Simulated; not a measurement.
# Dielectric function and optical constants of GeS, part 2 of 2

Wanted: where GeS starts to absorb, how strongly, and its refractive index.

DFT, PBEsol, plane-wave PAW, default files, scalar-relativistic, independent-particle optical response without local fields.

So far. Step 2 (Ground state and bands): There is a gap, 1.05 eV on the path, so no carriers' term is needed. The cell is left with a pressure of -1.0 GPa and forces up to 0.08 eV/Å, as it stands unrelaxed at this level.

## (3) Spectrum (continued)

Values under 1 per cm are given as 1. Absorption coefficient against photon energy:

```tsv
photon energy (eV)	E ∥ x (1/cm)	E ∥ y (1/cm)	E ∥ z (1/cm)
0.000	1	1	1
0.500	1	1	1
1.000	1.24	1	358
1.500	23433	2395	44914
2.000	2.8e5	1.4e5	1.8e5
2.500	5.2e5	5.0e5	3.5e5
3.000	5.8e5	7.4e5	5.6e5
3.500	6.3e5	8.7e5	8.1e5
4.000	1.3e6	1.1e6	1.3e6
4.500	1.3e6	1.5e6	1.6e6
5.000	1.5e6	1.5e6	1.5e6
5.500	1.7e6	1.6e6	1.5e6
6.000	1.7e6	1.9e6	1.6e6
6.500	1.6e6	1.8e6	1.5e6
7.000	1.5e6	1.7e6	1.6e6
7.500	1.5e6	1.6e6	1.4e6
8.000	1.5e6	1.6e6	1.4e6
8.500	1.5e6	1.6e6	1.3e6
9.000	1.5e6	1.5e6	1.4e6
9.500	1.5e6	1.6e6	1.6e6
10.000	1.8e6	1.5e6	1.4e6
10.500	1.8e6	1.6e6	1.6e6
11.000	1.7e6	1.6e6	1.7e6
11.500	1.6e6	1.6e6	1.7e6
12.000	1.6e6	1.6e6	1.7e6
12.500	1.6e6	1.5e6	1.7e6
13.000	1.5e6	1.4e6	1.5e6
13.500	1.4e6	1.3e6	1.5e6
14.000	1.3e6	1.3e6	1.4e6
```

Refractive index n and extinction k against photon energy:

```tsv
photon energy (eV)	n, E ∥ x	k, E ∥ x	n, E ∥ y	k, E ∥ y
0.0	3.91	0	3.89	0
0.5	3.96	0	3.93	0
1.0	4.18	1.2e-5	4.09	0
1.5	4.97	0.154	4.52	0.0158
2.0	4.77	1.37	5.20	0.706
2.5	3.93	2.07	5.16	1.98
3.0	3.48	1.90	4.17	2.43
3.5	3.66	1.76	3.65	2.44
4.0	3.81	3.13	3.65	2.77
4.5	2.67	2.75	3.04	3.28
5.0	2.44	2.86	2.23	2.91
5.5	2.16	2.99	2.06	2.93
6.0	1.47	2.77	1.55	3.16
6.5	1.12	2.48	1.05	2.68
7.0	1.06	2.11	0.952	2.37
7.5	1.07	2.01	0.850	2.08
8.0	0.959	1.86	0.821	1.97
8.5	0.871	1.73	0.727	1.81
9.0	0.882	1.62	0.759	1.65
9.5	0.979	1.60	0.688	1.66
10.0	0.861	1.77	0.644	1.50
10.5	0.640	1.65	0.631	1.49
11.0	0.532	1.50	0.569	1.46
11.5	0.510	1.38	0.474	1.40
12.0	0.461	1.31	0.397	1.28
12.5	0.387	1.24	0.375	1.18
13.0	0.331	1.12	0.316	1.10
13.5	0.319	0.997	0.292	0.967
14.0	0.315	0.912	0.317	0.892
```

Table of reflectivity at normal incidence by photon energy; read off at these points:

```tsv
photon energy (eV)	E ∥ x (%)	E ∥ y (%)	E ∥ z (%)
0.000	35.1	34.9	34.0
0.250	35.2	35.0	34.1
0.500	35.7	35.3	34.5
0.750	36.4	35.9	35.1
1.000	37.6	36.8	36.3
1.250	39.7	38.2	38.0
1.500	44.3	40.6	41.9
1.750	47.9	43.4	41.4
2.000	45.8	46.6	42.7
2.200	49.1	47.6	42.9
2.250	48.9	47.7	42.8
2.500	45.0	50.7	43.5
2.750	44.2	50.0	44.0
3.000	41.2	48.9	46.1
3.250	40.2	48.1	45.9
3.500	41.0	47.1	48.0
3.750	46.2	47.8	51.0
4.000	53.7	50.1	53.7
4.100	54.6	51.7	54.5
4.250	52.6	53.2	56.0
4.500	49.2	55.1	57.7
4.700	48.5	57.0	58.5
4.750	48.7	56.5	58.3
5.000	51.3	52.8	54.6
5.250	50.4	52.3	51.9
5.500	54.4	54.1	53.0
5.750	57.8	56.9	56.2
5.900	58.3	60.6	57.5
6.000	57.4	62.4	57.2
6.250	58.1	63.7	55.4
6.350	58.6	63.9	54.4
6.500	57.8	63.1	53.1
6.750	55.2	60.0	52.9
7.000	51.2	59.6	56.6
7.250	49.4	59.2	55.9
7.500	48.5	56.2	50.7
7.750	49.6	55.2	49.0
8.000	47.5	54.4	46.6
8.250	47.8	54.9	42.6
8.500	46.3	53.5	37.1
8.750	43.2	51.1	36.5
9.000	42.7	47.7	38.5
9.250	39.2	48.7	37.5
9.500	39.7	50.8	44.3
9.750	40.4	50.4	47.2
10.000	47.8	48.0	40.6
10.250	50.5	46.5	37.4
10.500	52.6	48.3	39.1
10.750	53.3	47.6	39.3
11.000	53.8	50.4	42.0
11.250	52.6	51.6	44.8
11.500	51.4	54.0	47.4
11.750	52.7	55.7	50.8
12.000	52.1	55.7	52.2
12.250	52.8	54.9	53.2
12.500	55.1	54.4	56.3
12.750	56.0	55.4	56.1
12.900	56.6	56.5	54.6
13.000	56.2	56.9	53.9
13.250	56.2	57.2	54.0
13.500	53.3	55.1	54.6
13.750	52.9	51.0	53.7
14.000	50.8	49.8	54.0
```

At chosen wavelengths:

```tsv
wavelength (nm)	n x	k x	R (%) x	1/α x	n y	k y	R (%) y	1/α y
1550	4.06	0.000	36.6	over 1 mm	4.01	0.000	36.1	over 1 mm
800	5.10	0.300	45.3	212 nm	4.60	0.045	41.3	1.4 µm
633	4.73	1.378	45.5	37 nm	5.15	0.597	46.0	84 nm
532	4.22	2.183	47.2	19 nm	5.19	1.404	48.5	30 nm
405	3.47	1.857	40.8	17 nm	4.11	2.471	49.0	13 nm
308	3.69	3.178	54.0	7.7 nm	3.64	2.808	50.5	8.7 nm
248	2.44	2.863	51.3	6.9 nm	2.23	2.912	52.8	6.8 nm
```

Rows near the edge hang on the gap, which this functional as a rule makes too small, and phonon-assisted absorption is left out.

A polished face would reflect 46 % of daylight and look light grey (CIE x = 0.311, y = 0.330 under D65).

The f-sum over the summed bands holds 37.8 of the cell's 80 electrons outside the frozen cores, 48 of which lie in bands more than 12 eV below the Fermi level, whose transitions come at higher energies. Up to 14 eV the strength has a mean oscillator energy of 4.4 eV, close to the main peak.

## (4) Results

```
gap on the path                                                                                                                                     : 1.05 eV
least direct gap on the path                                                                                                                        : 1.05 eV
electronic dielectric constant ε∞, mean over x, y and z (by symmetry where fewer were run) (independent particles)                                  : 14.9
absorption onset, first axis (α over 10⁴ cm⁻¹, or the direct gap if that lies higher)                                                               : 1.45 eV
main peak of Im epsilon, first axis                                                                                                                 : 3.98 eV
photocurrent from vertical transitions in a film 500 nm thick on a perfect mirror (two passes), AM1.5G, no front reflection, all carriers collected : 30.5 mA/cm²
```

What this shows: At this level (PBEsol, independent particles) GeS has a mean ε∞ = 14.9 and n = 4.06 at 1550 nm (E ∥ x); absorption sets in near 1.5 eV, and Im ε peaks at 4.0 eV (E ∥ x). The gap on the path is direct, 1.05 eV. The absorption coefficient passes 10⁴ cm⁻¹ only at 1.45 eV, 0.40 eV above the least direct gap: the lowest transitions are weak or forbidden for this polarisation, or few states take part. Distinct maxima of Im ε, read by a parabola through the highest points, lie at 1.85 eV (14), 2.24 eV (20) and 3.98 eV (24) for E ∥ x. The static values by axis are 15.26 (x), 15.10 (y), 14.39 (z). The f-sum over the summed bands holds 37.8 of the cell's 80 electrons outside the frozen cores, 48 of which lie in bands more than 12 eV below the Fermi level, whose transitions come at higher energies. Up to 14 eV the strength has a mean oscillator energy of 4.4 eV, close to the main peak. A polished face would reflect 46 % of daylight and look light grey (CIE x = 0.311, y = 0.330 under D65). Excitons and phonon-assisted transitions are missing, and so are local fields; PBEsol gaps are as a rule too small, which pulls the onset down and ε∞ up. In the base run ε includes the program's bounded estimate of what the bands above those summed add.

Run times and hardware (PBEsol, GeS, 8 atoms, k-mesh 3×7×6, cutoff 420 eV), all on 4 threads of Intel Xeon at 2.50GHz (Skylake/Cascade Lake), shared host:

| run | dense mesh | wall time |
| --- | --- | --- |
| SCF and bands | – | 14 s |
| SCF and optical response | 2×6×6 | 2.2 min |

[Logs are printed without paths, hosts, clocks, repeated set-up lines and the standing remarks that a program may print on its own settings, such as how far it seeks lower states.]

[Hosts, paths, dates, database ids (printed as entryN), source tags and the programs' standing remarks are cut or masked in the printed files.]
